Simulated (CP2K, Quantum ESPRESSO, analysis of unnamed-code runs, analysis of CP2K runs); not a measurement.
# Levels of V_Br (site 1) in BaBr2 (Pnma), rung by rung (CP2K), part 2 of 2

Question: at which Fermi levels does V_Br (site 1) in BaBr2 (Pnma) change its charge, and how much of the answer depends on the basis and the functional? The model is a cell of 72 host atoms with 1 Br taken out.

CP2K 2026.2; CP2K Gaussian and plane waves DFT, PBEsol, SR-DZVP basis, GTH potentials; charged supercells in a uniform background, point-charge correction with alignment at far sites; energies and band edges count from a defect-free reference that was run again at each level.

So far. Step 2 (Band edges): The gap at this level is 4.40 eV. The plane-wave run of the sampling test gives 4.19 eV with the same functional, on its own k-points and positions; whether basis, potentials, k-points or positions make the difference was not traced.

## Step 3: Relaxing each charge state (continued)

Level of this step: CP2K Gaussian and plane waves DFT, PBEsol, SR-DZVP basis, GTH potentials; relaxation of all atoms of a defect supercell (CP2K).

Relaxation path:

| step | energy less that of the first step (eV) |
| --- | --- |
| 0 | 0.0000 |
| 1 | -0.2018 |
| 2 | -0.3227 |
| 3 | -0.3378 |
| 4 | -0.3555 |

The atoms that moved most (Å):

| atom | dx | dy | dz | length |
| --- | --- | --- | --- | --- |
| Br65 | 0.060 | 0.030 | 0.064 | 0.093 |
| Ba1 | -0.044 | -0.042 | 0.069 | 0.092 |
| Br5 | -0.058 | -0.035 | -0.058 | 0.089 |
| Ba61 | 0.039 | 0.038 | -0.067 | 0.086 |
| Ba26 | 0.005 | 0.045 | -0.071 | 0.084 |
| Br42 | 0.056 | -0.013 | 0.060 | 0.083 |
| Ba37 | 0.001 | -0.031 | 0.076 | 0.083 |
| Br17 | -0.062 | -0.005 | -0.055 | 0.082 |

The atoms nearest to the centre after the run:

| atom | distance (Å) |
| --- | --- |
| Ba52 | 3.163 |
| Ba40 | 3.181 |
| Ba49 | 3.185 |
| Ba15 | 3.267 |
| Br23 | 3.685 |
| Br11 | 3.695 |
| Br56 | 3.786 |
| Br44 | 3.818 |
| Br6 | 3.828 |
| Br18 | 3.848 |

Energies on the run's own zero. States near gap, by row:

| spin | k | band | energy (eV) | filled by count |
| --- | --- | --- | --- | --- |
| up | 0 | 281 | 2.254 | 1 |
| up | 0 | 282 | 2.27 | 1 |
| up | 0 | 283 | 2.279 | 1 |
| up | 0 | 284 | 2.287 | 1 |
| up | 0 | 285 | 5.86 | 1 |
| up | 0 | 286 | 6.831 | 0 |
| up | 0 | 287 | 7.203 | 0 |
| up | 0 | 288 | 7.335 | 0 |
| up | 0 | 289 | 7.466 | 0 |
| down | 0 | 280 | 2.255 | 1 |
| down | 0 | 281 | 2.256 | 1 |
| down | 0 | 282 | 2.271 | 1 |
| down | 0 | 283 | 2.28 | 1 |
| down | 0 | 284 | 2.288 | 1 |
| down | 0 | 285 | 6.442 | 0 |
| down | 0 | 286 | 7.017 | 0 |
| down | 0 | 287 | 7.276 | 0 |
| down | 0 | 288 | 7.417 | 0 |

The states that were run, at the zone centre alone, on 1 thread of Arm Neoverse V1, shared host:

| charge | moment (μB) | outcome | structures computed | largest displacement of a host atom from its site (Å) | lowest empty less highest filled level (eV) |
| --- | --- | --- | --- | --- | --- |
| −1 | 0 | converged | 7 | 0.23 | 0.72 |
| +1 | 0 | converged | 11 | 0.30 | 4.23 |
| 0 | 1 | converged | 5 | 0.11 | 0.58 |

Against the host's sites the lattice moves most at charge +1 (0.30 Å); the smallest move among the states is 0.11 Å.

## Step 4: Corrections and levels

A charged cell interacts with its images and the background. The point-charge term, screened by the static dielectric constant, takes that out, and the potential far from the defect is aligned with the host's. Chemical potentials: Ba (bcc) and Br (solid Br2 (Cmce)), run alike.

By state, in eV; the first energy still holds the atoms taken out or put in:

| charge | moment (μB) | energy over the host, electrons at the valence top | point-charge term | potential shift at far sites | its spread | correction |
| --- | --- | --- | --- | --- | --- | --- |
| −1 | 0 | 371.938 | 0.128 | -0.047 | 0.043 | 0.176 |
| 0 | 1 | 367.989 | 0.000 | - | - | 0.000 |
| +1 | 0 | 364.171 | 0.128 | -0.106 | 0.044 | 0.022 |

Potentials at atomic sites for charge −1, some of the atoms; distances and the model charge refer to the site on which the defect was built:

| atom | distance from that site (Å) | potential less the host's (eV) | point-charge model (eV) |
| --- | --- | --- | --- |
| Ba52 | 3.012 | 0.114 | 0.193 |
| Br44 | 3.898 | -0.199 | 0.089 |
| Ba51 | 5.097 | -0.128 | 0.017 |
| Ba60 | 5.987 | -0.094 | -0.008 |
| Br66 | 6.404 | 0.021 | -0.032 |
| Ba39 | 7.148 | -0.131 | -0.058 |
| Br31 | 7.569 | -0.139 | -0.062 |
| Ba4 | 8.021 | -0.131 | -0.061 |
| Br21 | 8.587 | -0.123 | -0.056 |
| Br36 | 9.723 | -0.127 | -0.084 |
| Br33 | 11.131 | -0.131 | -0.090 |

Over the charge states the far sites scatter by a standard deviation of up to 0.04 eV about the model once its mean shift is taken off, which is the uncertainty of the alignment.

Limit set by the element alone; other compounds of these elements are not counted. Chemical potentials from the elements' reference states: Ba 0.00 eV, Br -3.62 eV. Formation energies (Ba-rich), with the Fermi level at the valence top and at the conduction bottom (gap 4.40 eV):

| charge | at valence top (eV) | at conduction bottom (eV) | correction included (eV) |
| --- | --- | --- | --- |
| +1 | -3.39 | 1.01 | 0.02 |
| 0 | 0.40 | 0.40 | 0.00 |
| −1 | 4.53 | 0.12 | 0.18 |

```
Fermi level (eV)  lowest formation energy (eV)
            0.00                         -3.39
            0.40                         -2.99
            0.80                         -2.59
            1.20                         -2.19
            1.60                         -1.79
            2.00                         -1.39
            2.40                         -0.99
            2.80                         -0.59
            3.20                         -0.19
            3.60                          0.21
            4.00                          0.40
            4.40                          0.12
```

Limit set by the element alone; other compounds of these elements are not counted. Chemical potentials from the elements' reference states: Br 0.00 eV, Ba -7.24 eV. Formation energies (Br-rich), with the Fermi level at the valence top and at the conduction bottom (gap 4.40 eV):

| charge | at valence top (eV) | at conduction bottom (eV) | correction included (eV) |
| --- | --- | --- | --- |
| +1 | 0.23 | 4.63 | 0.02 |
| 0 | 4.02 | 4.02 | 0.00 |
| −1 | 8.14 | 3.74 | 0.18 |

| Fermi level (eV) | lowest formation energy (eV) |
| --- | --- |
| 0.00 | 0.23 |
| 0.40 | 0.63 |
| 0.80 | 1.03 |
| 1.20 | 1.43 |
| 1.60 | 1.83 |
| 2.00 | 2.23 |
| 2.40 | 2.63 |
| 2.80 | 3.03 |
| 3.20 | 3.43 |
| 3.60 | 3.83 |
| 4.00 | 4.02 |
| 4.40 | 3.74 |

So at this level: (+1/0) at 3.80 eV (3.82 without the correction) and (0/−1) at 4.12 eV (3.95 without the correction), in a gap of 4.40 eV. At the zone centre alone a defect band is sampled at one point, which in cells of this size can move these levels by tenths of an eV or more.

## Step 5: CP2K, HSE06, UZH-DZVP, ADMM, with orbitals at the vacancy, Γ

PBEsol makes the gap too small and spreads bound carriers. HSE06 mixes in exact exchange, which the auxiliary density matrix method (ADMM) makes affordable here, with the basis and potentials made for hybrids (UZH-DZVP); a short PBE run supplies the starting orbitals and screens the integrals. The structures are kept, so only the electrons respond.

defect.inp reads:

```
&GLOBAL
  PROJECT defect
  RUN_TYPE ENERGY
  PRINT_LEVEL LOW
&END GLOBAL
&FORCE_EVAL
  METHOD QS
  &DFT
    BASIS_SET_FILE_NAME BASIS_MOLOPT_UZH
    BASIS_SET_FILE_NAME BASIS_ADMM_UZH
    POTENTIAL_FILE_NAME POTENTIAL_UZH
    CHARGE 1
    &AUXILIARY_DENSITY_MATRIX_METHOD
      ADMM_TYPE ADMM2
      EXCH_CORRECTION_FUNC PBEX
    &END AUXILIARY_DENSITY_MATRIX_METHOD
    WFN_RESTART_FILE_NAME start-RESTART.wfn
    &MGRID
      CUTOFF 500
      REL_CUTOFF 45
      NGRIDS 5
    &END MGRID
    &QS
      METHOD GPW
      MIN_PAIR_LIST_RADIUS -1
      EPS_DEFAULT 1.0E-10
    &END QS
    &SCF
      SCF_GUESS RESTART
      EPS_SCF 1.0E-6
      MAX_SCF 16
      &OT ON
        MINIMIZER DIIS
        PRECONDITIONER FULL_SINGLE_INVERSE
        ENERGY_GAP 0.001
      &END OT
      &OUTER_SCF ON
        EPS_SCF 1.0E-6
        MAX_SCF 12
      &END OUTER_SCF
    &END SCF
    &XC
      &XC_FUNCTIONAL
        &HYB_GGA_XC_HSE06
        &END HYB_GGA_XC_HSE06
      &END XC_FUNCTIONAL
      &HF
        FRACTION 0.25
        &SCREENING
          EPS_SCHWARZ 1.0E-6
          SCREEN_ON_INITIAL_P T
        &END SCREENING
        &MEMORY
          MAX_MEMORY 1265
        &END MEMORY
        &INTERACTION_POTENTIAL
          POTENTIAL_TYPE SHORTRANGE
          OMEGA 0.11
        &END INTERACTION_POTENTIAL
      &END HF
    &END XC
    &PRINT
      &MULLIKEN ON
        &EACH
          QS_SCF 0
          GEO_OPT 0
          CELL_OPT 0
          MD 0
        &END EACH
        ADD_LAST NUMERIC
      &END MULLIKEN
      &MO_CUBES ON
        NHOMO 8
        NLUMO 5
        WRITE_CUBE F
        &EACH
          QS_SCF 0
          GEO_OPT 0
          CELL_OPT 0
          MD 0
        &END EACH
        ADD_LAST NUMERIC
      &END MO_CUBES
      &E_DENSITY_CUBE ON
        STRIDE 2 2 2
        &EACH
          QS_SCF 0
          GEO_OPT 0
          CELL_OPT 0
          MD 0
        &END EACH
        ADD_LAST NUMERIC
      &END E_DENSITY_CUBE
      &V_HARTREE_CUBE ON
        STRIDE 2 2 2
        &EACH
          QS_SCF 0
          GEO_OPT 0
          CELL_OPT 0
          MD 0
        &END EACH
        ADD_LAST NUMERIC
      &END V_HARTREE_CUBE
    &END PRINT
  &END DFT
  &SUBSYS
    &CELL
      A 16.6756332000 0.0000000000 0.0000000000
      B 0.0000000000 15.0409719000 0.0000000000
      C 0.0000000000 0.0000000000 10.0433681000
      PERIODIC XYZ
    &END CELL
    &COORD
      Ba  2.1066820000 1.2498510000 8.8970480000
      Ba  6.2526810000 3.7882470000 1.2021190000
[... 8 atom lines left out ...]
      Br  7.2818940000 3.9394860000 4.3813990000
[... 3 atom lines left out ...]
      Ba  6.0388970000 6.2644230000 6.2729050000
[... 7 atom lines left out ...]
      Br  7.2849260000 8.5921290000 4.3938700000
[... 16 atom lines left out ...]
      Ba  10.4663960000 3.6351770000 3.7738420000
[... 8 atom lines left out ...]
      Ba  10.4889200000 6.2716910000 8.9591830000
[... 2 atom lines left out ...]
      Ba  10.4657240000 8.8906970000 3.7687050000
[... 18 atom lines left out ...]
      Br  9.5199880000 11.2780750000 5.7636830000
      Brg 9.5116461556 6.2766617000 5.7290221472
    &END COORD
    &KIND Brg
      ELEMENT Br
      BASIS_SET DZVP-MOLOPT-PBE0-GTH-q7
      BASIS_SET AUX_FIT admm-dz-q7
      GHOST T
    &END KIND
    &KIND Ba
      BASIS_SET DZVP-MOLOPT-PBE0-GTH-q10
      POTENTIAL GTH-PBE0-q10
      BASIS_SET AUX_FIT admm-dz-q10
    &END KIND
    &KIND Br
      BASIS_SET DZVP-MOLOPT-PBE0-GTH-q7
      POTENTIAL GTH-PBE0-q7
      BASIS_SET AUX_FIT admm-dz-q7
    &END KIND
    &PRINT
      &ATOMIC_COORDINATES ON
      &END ATOMIC_COORDINATES
      &CELL ON
      &END CELL
    &END PRINT
  &END SUBSYS
  &PRINT
    &FORCES ON
    &END FORCES
  &END PRINT
&END FORCE_EVAL
```

start.inp reads:

```
&GLOBAL
  PROJECT start
  RUN_TYPE ENERGY
  PRINT_LEVEL LOW
&END GLOBAL
&FORCE_EVAL
  METHOD QS
  &DFT
    BASIS_SET_FILE_NAME BASIS_MOLOPT_UZH
    BASIS_SET_FILE_NAME BASIS_ADMM_UZH
    POTENTIAL_FILE_NAME POTENTIAL_UZH
    CHARGE 1
    &MGRID
      CUTOFF 500
      REL_CUTOFF 45
      NGRIDS 5
    &END MGRID
    &QS
      METHOD GPW
      EPS_DEFAULT 1.0E-10
    &END QS
    &SCF
      SCF_GUESS ATOMIC
      EPS_SCF 1.0E-4
      MAX_SCF 16
      &OT ON
        MINIMIZER DIIS
        PRECONDITIONER FULL_ALL
        ENERGY_GAP 0.001
      &END OT
      &OUTER_SCF ON
        EPS_SCF 1.0E-4
        MAX_SCF 12
      &END OUTER_SCF
    &END SCF
    &XC
      &XC_FUNCTIONAL PBE
      &END XC_FUNCTIONAL
    &END XC
    &PRINT
      &MULLIKEN ON
        &EACH
          QS_SCF 0
          GEO_OPT 0
          CELL_OPT 0
          MD 0
        &END EACH
        ADD_LAST NUMERIC
      &END MULLIKEN
      &MO_CUBES ON
        NHOMO 8
        NLUMO 5
        WRITE_CUBE F
        &EACH
          QS_SCF 0
          GEO_OPT 0
          CELL_OPT 0
          MD 0
        &END EACH
        ADD_LAST NUMERIC
      &END MO_CUBES
    &END PRINT
  &END DFT
  &SUBSYS
    &CELL
      A 16.6756332000 0.0000000000 0.0000000000
      B 0.0000000000 15.0409719000 0.0000000000
      C 0.0000000000 0.0000000000 10.0433681000
      PERIODIC XYZ
    &END CELL
    &COORD
      Ba  2.1066820000 1.2498510000 8.8970480000
      Ba  6.2526810000 3.7882470000 1.2021190000
[... 8 atom lines left out ...]
      Br  7.2818940000 3.9394860000 4.3813990000
[... 3 atom lines left out ...]
      Ba  6.0388970000 6.2644230000 6.2729050000
[... 7 atom lines left out ...]
      Br  7.2849260000 8.5921290000 4.3938700000
[... 16 atom lines left out ...]
      Ba  10.4663960000 3.6351770000 3.7738420000
[... 8 atom lines left out ...]
      Ba  10.4889200000 6.2716910000 8.9591830000
[... 2 atom lines left out ...]
      Ba  10.4657240000 8.8906970000 3.7687050000
[... 18 atom lines left out ...]
      Br  9.5199880000 11.2780750000 5.7636830000
      Brg 9.5116461556 6.2766617000 5.7290221472
    &END COORD
    &KIND Brg
      ELEMENT Br
      BASIS_SET DZVP-MOLOPT-PBE0-GTH-q7
      GHOST T
    &END KIND
    &KIND Ba
      BASIS_SET DZVP-MOLOPT-PBE0-GTH-q10
      POTENTIAL GTH-PBE0-q10
    &END KIND
    &KIND Br
      BASIS_SET DZVP-MOLOPT-PBE0-GTH-q7
      POTENTIAL GTH-PBE0-q7
    &END KIND
    &PRINT
      &ATOMIC_COORDINATES ON
      &END ATOMIC_COORDINATES
      &CELL ON
      &END CELL
    &END PRINT
  &END SUBSYS
  &PRINT
    &FORCES ON
    &END FORCES
  &END PRINT
&END FORCE_EVAL
```

The run is started by

```bash
$ OMP_NUM_THREADS=1 cp2k.psmp -i start.inp -o start.out
$ OMP_NUM_THREADS=1 cp2k.psmp -i defect.inp -o defect.out
```

Numbers of over 12 decimals in the logs are rounded to 6 here.

Log:

```text
CP2K| version string:                                       CP2K version 2026.2
 CP2K| Input file name                                                defect.inp

[...]
GLOBAL| Basis set file name                                    BASIS_MOLOPT_UZH
 GLOBAL| Potential file name                                       POTENTIAL_UZH
[...]
GLOBAL| Project name                                                     defect
 GLOBAL| Run type                                                         ENERGY
[...]
GLOBAL| Total number of message passing processes                             1
 GLOBAL| Number of threads for this process                                    1
[...]
CELL| Volume [angstrom^3]:                                          2519.054792
 CELL| Vector a [angstrom]:      16.676     0.000     0.000   |a| =    16.675633
 CELL| Vector b [angstrom]:       0.000    15.041     0.000   |b| =    15.040972
 CELL| Vector c [angstrom]:       0.000     0.000    10.043   |c| =    10.043368
 CELL| Angle (b,c), alpha [degree]:                                    90.000000
 CELL| Angle (a,c), beta  [degree]:                                    90.000000
 CELL| Angle (a,b), gamma [degree]:                                    90.000000
 CELL| Numerically orthorhombic:                                             YES
 CELL| Periodicity                                                           XYZ

[...]
TOTAL NUMBERS AND MAXIMUM NUMBERS

  Total number of            - Atomic kinds:                                   3
                             - Atoms:                                         72
                             - Shell sets:                                    72
[...]
Hartree-Fock Exchange energy:                               -39.740481

  Total energy:                                             -1249.974261

  outer SCF iter =    1 RMS gradient =   0.79E-06 energy =      -1249.9742611745
  outer SCF loop converged in   1 iterations or    9 steps

 The electron density is written in Cube    file format to the file:

 defect-ELECTRON_DENSITY-1_0.cube

 !-----------------------------------------------------------------------------!
                     Mulliken Population Analysis

 #  Atom  Element  Kind  Atomic population                           Net charge
       1     Ba       1          8.826531                              1.173469
       2     Ba       1          8.820331                              1.179669
       3     Ba       1          8.823086                              1.176914
[...]
71     Br       2          7.564725                             -0.564725
      72     Br       3         -0.013692                              0.013692
 # Total charge                            568.000000                  1.000000

 !-----------------------------------------------------------------------------!

  Eigenvalues of the occupied subspace spin            1
 ---------------------------------------------
      -0.95996186     -0.95985299     -0.95963891     -0.95775528
      -0.95756776     -0.95736126     -0.95637873     -0.95623217
      -0.95614487     -0.95601598     -0.95584003     -0.95540087
[...]
0.05424276      0.05486413      0.05510019      0.05553857
 Fermi Energy [eV] :    1.511281

  Using OT eigensolver for additional unoccupied orbitals spin            1
  Lowest Eigenvalues of the unoccupied subspace spin            1
 -----------------------------------------------------
 OT| Eigensolver reached convergence in 145 iterations
       0.24308214      0.25438828      0.26112791      0.26233461
       0.26443018

 HOMO - LUMO gap [eV] :    5.103320

 ENERGY| Total FORCE_EVAL ( QS ) energy [hartree]          -1249.974261
```

By state, in eV; the first energy still holds the atoms taken out or put in:

| charge | moment (μB) | energy over the host, electrons at the valence top | point-charge term | potential shift at far sites | its spread | correction |
| --- | --- | --- | --- | --- | --- | --- |
| −1 | 0 | 375.221 | 0.128 | -0.067 | 0.053 | 0.195 |
| 0 | 1 | 370.353 | 0.000 | - | - | 0.000 |
| +1 | 0 | 365.782 | 0.128 | -0.102 | 0.045 | 0.026 |

Against the first level the gap goes from 4.40 to 5.39 eV, and the level that moves most, (0/−1), from 4.12 to 5.06 eV; counted from the conduction bottom it moves by 0.05 eV, so it follows the conduction band more closely, by this count alone (no common zero is set between the two levels of method).

## Step 6: Side by side

Gap and levels in eV, each above its own valence top:

| level of method | gap | (+1/0) | (0/−1) | runs |
| --- | --- | --- | --- | --- |
| CP2K, PBEsol, SR-DZVP, with orbitals at the vacancy, Γ | 4.40 | 3.80 | 4.12 | relaxations |
| CP2K, HSE06, UZH-DZVP, ADMM, with orbitals at the vacancy, Γ | 5.39 | 4.54 | 5.06 | single points |

## Step 7: Outcome

- gap of the host (CP2K, PBEsol): 4.40 eV
- gap with HSE06: 5.39 eV
- level (plus 1/0), CP2K, PBEsol, SR-DZVP, with orbitals at the vacancy, Γ: 3.80 eV above the valence top
- level (0/minus 1), CP2K, PBEsol, SR-DZVP, with orbitals at the vacancy, Γ: 4.12 eV above the valence top
- level (plus 1/0), CP2K, HSE06, UZH-DZVP, ADMM, with orbitals at the vacancy, Γ: 4.54 eV above the valence top
- level (0/minus 1), CP2K, HSE06, UZH-DZVP, ADMM, with orbitals at the vacancy, Γ: 5.06 eV above the valence top

What this shows: At the level trusted most (CP2K, HSE06, UZH-DZVP, ADMM, with orbitals at the vacancy, Γ) the charge changes at 4.54 eV (+1/0) and 5.06 eV (0/−1) above the valence top, in a gap of 5.39 eV. HSE06, with its own basis and potentials, opens the gap by 0.99 eV, and the levels move by 0.75 to 0.94 eV against the valence top; a relaxation under the hybrid, not done here, would move them further. Runs with Quantum ESPRESSO plane-wave DFT, PBEsol, PseudoDojo 0.4.1 SR PBEsol standard potentials (one or more hit the time limit) were made too; they are left aside, since no levels on a mended reference were formed for them. CP2K warns that the screened exchange reaches further than half the cell and that total energies may suffer; neither this nor the small auxiliary basis was tested against a larger cell or plane waves, so the hybrid's gap and levels are rough. The formation energy turns negative for some Fermi levels (Ba-rich), which would push the Fermi level away from there. Only the charges −1, 0 and +1 were placed; others may be stable too. Limits: sampling at the zone centre alone can move energies of charged and open-shell states by tenths of an eV or more in cells of this size; spin–orbit coupling, which can matter with heavy atoms, is left out.

[Logs are printed without paths, hosts, clocks, repeated set-up lines and the standing remarks that a program may print on its own settings, such as how far it seeks lower states.]

[Hosts, paths, dates, database ids (printed as entryN), source tags and the programs' standing remarks are cut or masked in the printed files.]

[For some hosts the program warned that the k-mesh of the response run may be too coarse for force constants and the static dielectric constant; such warnings are not shown here.]

[Charge tables in the logs are Mulliken or Hirshfeld populations, whose sizes and signs can differ; where basis functions stand at a vacancy, SIESTA counts their charge against the missing atom's valence.]

[In relaxation paths of CP2K, step 0 can be the structure after the first move, since the trajectory file begins there, and the last row can be the final structure solved once more.]

[This study's Quantum ESPRESSO runs used version 7.5.]
